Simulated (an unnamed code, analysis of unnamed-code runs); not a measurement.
# Ge3N4 (P6_3/m), nudged elastic band: Mg_i hop between interstitial places (q = 0), part 2 of 4

Aim: the barrier of one jump in Ge3N4 (P6_3/m) at charge 0: Mg_i hop between interstitial places. The model is a cell of 56 host atoms with 1 Mg put in; Mg is the atom that moves.

unnamed code; plane-wave PAW DFT, PBEsol; nudged elastic band between two relaxed defect structures.

So far: The structure; Relaxation of the start point, charge 0.

### Step 2. Relaxation of the start point, charge 0 (continued)

Level of this step: plane-wave PAW DFT, PBEsol; relaxation of all atoms of a defect supercell (unnamed code).

Step by step:

```
step  energy less that of the first step (eV)  largest force component (eV/Å)
   1                                   0.0000                          3.5111
   2                                  -1.1768                          1.6093
   3                                  -1.8381                          0.9548
   4                                  -2.2124                          1.1907
   5                                  -2.5136                          0.7862
   6                                  -2.7264                          1.0220
   7                                  -2.9030                          0.6360
   8                                  -3.0202                          0.3917
   9                                  -3.0460                          0.5982
  10                                  -3.0756                          0.1377
  11                                  -3.0836                          0.1068
  12                                  -3.0748                          0.4269
  13                                  -3.0930                          0.0610
  14                                  -3.0979                          0.0905
  15                                  -3.0980                          0.1030
  16                                  -3.1009                          0.0499
  17                                  -3.1009                          0.0504
  18                                  -3.1001                          0.1236
  19                                  -3.1002                          0.0841
  20                                  -3.1017                          0.0183
```

Relaxation steps 12, 18, 19 were tried and not accepted.

The atoms that moved most (Å, from the sites as typed, ahead of the random displacement, the mean shift of all atoms taken out):

```
atom      dx      dy      dz  length
Ge32   0.017   0.914  -0.002   0.915
Ge29  -0.129   0.815  -0.006   0.825
 N40   0.184  -0.383  -0.007   0.425
Mg57  -0.204   0.121   0.306   0.387
 N35  -0.158   0.229  -0.005   0.278
 N42  -0.094  -0.214  -0.006   0.233
 N52  -0.135  -0.085   0.025   0.161
 N38  -0.126  -0.073  -0.036   0.150
```

Neighbours of Mg57 at the end:

```
atom  distance (Å)
 N37         2.159
 N42         2.161
 N53         2.246
 N39         2.252
Ge32         2.521
Ge29         2.697
Ge45         2.919
Ge31         2.922
```

Among the bonds that opened: Ge32–N35 1.83 to 2.50 Å; N37–Ge29 1.85 to 2.60 Å.

Among the atoms that came to bonding distance: N40–Ge29 2.00 Å (from 3.21).

Numbers from this step:

```
free energy                                                                                       : -116114.3060 eV
r.m.s. move of the farther half of the atoms                                                      : 0.06237 Å
largest move from the ideal geometry of this structure, a common shift of the far atoms taken out : 0.9494 Å
```

The relaxation gained 3.102 eV and ended with a largest force component of 0.018 eV/Å.

### Step 3. Relaxation of the end point, charge 0

The end point is relaxed in the same cell and settings, so that the two energies compare. Atoms more than 3.2 Å from the middle of the hop start where the first relaxation left them, the nearer ones on or close to their ideal places, with small random displacements.

q0.end/input.yaml

```yaml
crystal:
  lattice:
    - [8.05628999, -3.0e-08, 0.0]
    - [-4.02814497, 6.97695181, 0.0]
    - [0.0, 0.0, 12.33873077]
  atoms:
    - { symbol: Ge, position: [0.83228394, 0.23792729, 0.18763613] }
    - { symbol: Ge, position: [0.59353959, 0.83097973, 0.06231531] }
    - { symbol: Ge, position: [0.23879083, 0.40493086, 0.06321903] }
    - { symbol: Ge, position: [0.76001711, 0.59168614, 0.18767377] }
    - { symbol: Ge, position: [0.4065799, 0.16543744, 0.18764622] }
    - { symbol: Ge, position: [0.1654489, 0.75719633, 0.06233063] }
    - { symbol: "N", position: [0.66634673, 0.33188267, 0.1877508] }
    - { symbol: "N", position: [0.33273438, 0.66452193, 0.06190344] }
    - { symbol: "N", position: [0.66825512, 0.97376393, 0.18761274] }
    - { symbol: "N", position: [0.69466062, 0.66899404, 0.06244443] }
    - { symbol: "N", position: [0.97666715, 0.30536947, 0.0622954] }
    - { symbol: "N", position: [0.02279347, 0.69085716, 0.18760845] }
    - { symbol: "N", position: [0.32921198, 0.02166828, 0.06248787] }
    - { symbol: "N", position: [0.30519383, 0.32724742, 0.18765275] }
    - { symbol: Ge, position: [0.83470585, 0.23984788, 0.43914697] }
    - { symbol: Ge, position: [0.59352671, 0.8309808, 0.31292339] }
    - { symbol: Ge, position: [0.23873518, 0.4048536, 0.31209639] }
    - { symbol: Ge, position: [0.75627128, 0.59166576, 0.44040651] }
    - { symbol: Ge, position: [0.40945521, 0.16516745, 0.43767389] }
    - { symbol: Ge, position: [0.16555373, 0.75720225, 0.31290083] }
    - { symbol: "N", position: [0.66884409, 0.33310809, 0.4383654] }
    - { symbol: "N", position: [0.33274062, 0.66443777, 0.31327486] }
    - { symbol: "N", position: [0.66572477, 0.97887148, 0.43627455] }
    - { symbol: "N", position: [0.69503457, 0.66931365, 0.31294517] }
    - { symbol: "N", position: [0.9765654, 0.30513126, 0.31304087] }
    - { symbol: "N", position: [0.02132063, 0.6898177, 0.43889721] }
    - { symbol: "N", position: [0.32911835, 0.02170111, 0.31279534] }
    - { symbol: "N", position: [0.30501646, 0.32467227, 0.43619246] }
    - { symbol: Ge, position: [0.83060314, 0.23719522, 0.6875] }
    - { symbol: Ge, position: [0.59340793, 0.83060314, 0.5625] }
    - { symbol: Ge, position: [0.23719522, 0.40659207, 0.5625] }
    - { symbol: Ge, position: [0.76280478, 0.59340793, 0.6875] }
    - { symbol: Ge, position: [0.40659207, 0.16939686, 0.6875] }
    - { symbol: Ge, position: [0.16939686, 0.76280478, 0.5625] }
    - { symbol: "N", position: [0.66500033, 0.36939891, 0.68767772] }
    - { symbol: "N", position: [0.33608758, 0.66881425, 0.56053878] }
    - { symbol: "N", position: [0.66962347, 0.97424692, 0.6875] }
    - { symbol: "N", position: [0.69537655, 0.66962347, 0.5625] }
    - { symbol: "N", position: [0.97424692, 0.30462345, 0.5625] }
    - { symbol: "N", position: [0.02575308, 0.69537655, 0.6875] }
    - { symbol: "N", position: [0.33037653, 0.02575308, 0.5625] }
    - { symbol: "N", position: [0.30462345, 0.33037653, 0.6875] }
    - { symbol: Ge, position: [0.83489579, 0.23989549, 0.93609749] }
    - { symbol: Ge, position: [0.59325465, 0.83969566, 0.81198955] }
    - { symbol: Ge, position: [0.25491919, 0.41573605, 0.81511629] }
    - { symbol: Ge, position: [0.75593687, 0.59146122, 0.93493388] }
    - { symbol: Ge, position: [0.40946232, 0.16518444, 0.93763974] }
    - { symbol: Ge, position: [0.17154279, 0.75995896, 0.81443586] }
    - { symbol: "N", position: [0.66885314, 0.33297714, 0.93715012] }
    - { symbol: "N", position: [0.33586358, 0.66902536, 0.81483837] }
    - { symbol: "N", position: [0.6663733, 0.97881926, 0.93894439] }
    - { symbol: "N", position: [0.67406003, 0.66065511, 0.81514805] }
    - { symbol: "N", position: [0.98243884, 0.29712384, 0.80907492] }
    - { symbol: "N", position: [0.02108654, 0.69020123, 0.93629812] }
    - { symbol: "N", position: [0.32705809, 0.02365243, 0.8106998] }
    - { symbol: "N", position: [0.30476043, 0.32444194, 0.93910522] }
    - { symbol: Mg, position: [1.006, -0.0665, 0.5873] }
basis:
  ecutwfc: 420
  xc_grid: 2
hamiltonian:
  xc: pbesol
kpoints:
  mp_grid: { grid: [1, 1, 1], shift: [0.25, 0.25, 0.25] }
scf:
  occupations: { method: fixed }
  max_iter: 150
output:
  forces: true
relax:
  f_tol: 0.02
  max_steps: 70
  random_displacement: { amplitude: 0.01, seed: 7601 }
```

The run is started by

```sh
dft run input.yaml --threads 4 --pin off --max-ram 14131MiB --backend cpu --events-out ev --progress --plain --runs-dir out
```

Numbers of over 12 decimals in the logs are rounded to 6 here.

The program printed:

```text
[...]
Crystal: 57 atoms, lattice volume = 693.540 Å³
Basis set: ecut = 420 eV, 13655 PW (Γ), exchange–correlation on 108×108×180 points (8 copies of the dense FFT grid, shifted against one another)
Bands: 310, of which v1, the nominal top of the filled ones, is band 253 counted from 1 (252 counted from 0)
Symmetry: 1 space group operations
k-points: 1
[...]
SCF iter   1: F=—  HF=-116110.755987 eV  |F-HF|=—  |Δ(HF+E_count)|=         —  Δρ=1.47e-2  dr2=4.24e0  ethr=1.77e-3  ⟨swp⟩=5.0  Hψ=1064  notcnv=0  defer=53
[...]
SCF iter   8: F=-116109.836729 eV  HF=-116109.836726 eV  |F-HF|=2.56e-6  |Δ(HF+E_count)|=   5.55e-6  Δρ=2.56e-5  dr2=7.17e-6  ethr=1.98e-9  ⟨swp⟩=3.0  Hψ=1203  notcnv=0
SCF 1 converged in 8 iterations: F = -116109.836729 eV  dr2 = 7.17e-6
[...]
atom  42  N      0.00122853     0.00109170    -0.00171693
  [... 14 atoms left out ...]
  atom  57  Mg     0.00048759    -0.00654252     0.00104355
  max |Σ_I F_I| component: 3.29e-5 eV/Å
--- Relaxed structure (20 steps of the walk, 20 accepted, 0 SCFs on fresh bases) ---
  F+E_penalty+E_count = -116114.30607324 eV   max|allowed force component| = 9.173e-3 eV/Å
  atoms:
    - { symbol: Ge, position: [0.835962, 0.245683, 0.188295] }
    - { symbol: Ge, position: [0.594840, 0.837416, 0.063005] }
    [... 29 atoms left out ...]
    - { symbol: Ge, position: [0.747025, 0.587476, 0.690469] }
    - { symbol: Ge, position: [0.408060, 0.163189, 0.687397] }
    - { symbol: Ge, position: [0.126942, 0.645644, 0.563025] }
    [... 2 atoms left out ...]
    - { symbol: N, position: [0.674659, 0.979315, 0.686059] }
    - { symbol: N, position: [0.722182, 0.699796, 0.563018] }
    - { symbol: N, position: [0.978797, 0.359102, 0.563063] }
    - { symbol: N, position: [0.019228, 0.705997, 0.684431] }
    - { symbol: N, position: [0.326854, 0.018065, 0.563013] }
    - { symbol: N, position: [0.325900, 0.340890, 0.690486] }
    [... 14 atoms left out ...]
    - { symbol: Mg, position: [1.022562, -0.084494, 0.562859] }
[key lines of the parts left out:]
SCF converged after 3 iterations
Free energy (F): -116114.306073 eV
Fermi energy:    9.900115 eV
```

Wall time 2.6 min (4 threads of Arm Neoverse V2, shared host); peak memory 1.3 GiB; 9.6 min of CPU time.

The steps of the relaxation:

```
step  energy less that of the first step (eV)  largest force component (eV/Å)
   1                                   0.0000                         11.7907
   2                                  -2.1354                          4.9293
   3                                  -3.1607                          1.0366
   4                                  -3.5308                          1.0819
   5                                  -3.8576                          0.7663
   6                                  -4.0388                          1.6089
   7                                  -4.2156                          0.7978
   8                                  -4.2958                          0.6171
   9                                  -4.4106                          0.2630
  10                                  -4.4306                          0.1536
  11                                  -4.4432                          0.0812
  12                                  -4.4526                          0.0763
  13                                  -4.4572                          0.0818
  14                                  -4.4653                          0.0652
  15                                  -4.4675                          0.0742
  16                                  -4.4687                          0.0424
  17                                  -4.4691                          0.0336
  18                                  -4.4692                          0.0384
  19                                  -4.4693                          0.0092
  20                                  -4.4693                          0.0092
```

The atoms that moved most (Å, from the sites as typed, ahead of the random displacement):

```
atom      dx      dy      dz  length
Ge31  -0.017  -0.919   0.006   0.919
Ge34   0.129  -0.818   0.007   0.828
 N39  -0.184   0.380   0.008   0.422
Mg57   0.205  -0.126  -0.301   0.385
 N35   0.145  -0.247   0.032   0.288
 N36   0.144  -0.246   0.031   0.287
 N38   0.093   0.210   0.007   0.230
 N52   0.108   0.122  -0.008   0.164
```

Neighbours of Mg57 at the end:

```
atom  distance (Å)
 N41         2.160
 N38         2.161
 N26         2.246
 N40         2.248
Ge31         2.521
Ge34         2.695
Ge18         2.919
Ge32         2.920
```

Among the bonds that opened: Ge31–N36 1.85 to 2.50 Å; N41–Ge34 1.85 to 2.60 Å.

Among the atoms that came to bonding distance: N39–Ge34 2.00 Å (from 3.21).

This step gave:

```yaml
free_energy: -116114.3061 eV
r_m_s_move_of_the_farther_half_of_the_atoms: 0.06335 Å
largest_move_from_the_ideal_geometry_of_this_structure_a_common_shift_of_the_far_atoms_taken_out: 0.9511 Å
```

The relaxation gained 4.469 eV and ended with a largest force component of 0.0092 eV/Å. The end lies within 1 meV of the start.

[end of part 2 of 4]

[Logs are printed without paths, hosts, clocks, repeated set-up lines and the standing remarks that a program may print on its own settings, such as how far it seeks lower states.]

[Hosts, paths, dates, database ids (printed as entryN), source tags and the programs' standing remarks are cut or masked in the printed files.]
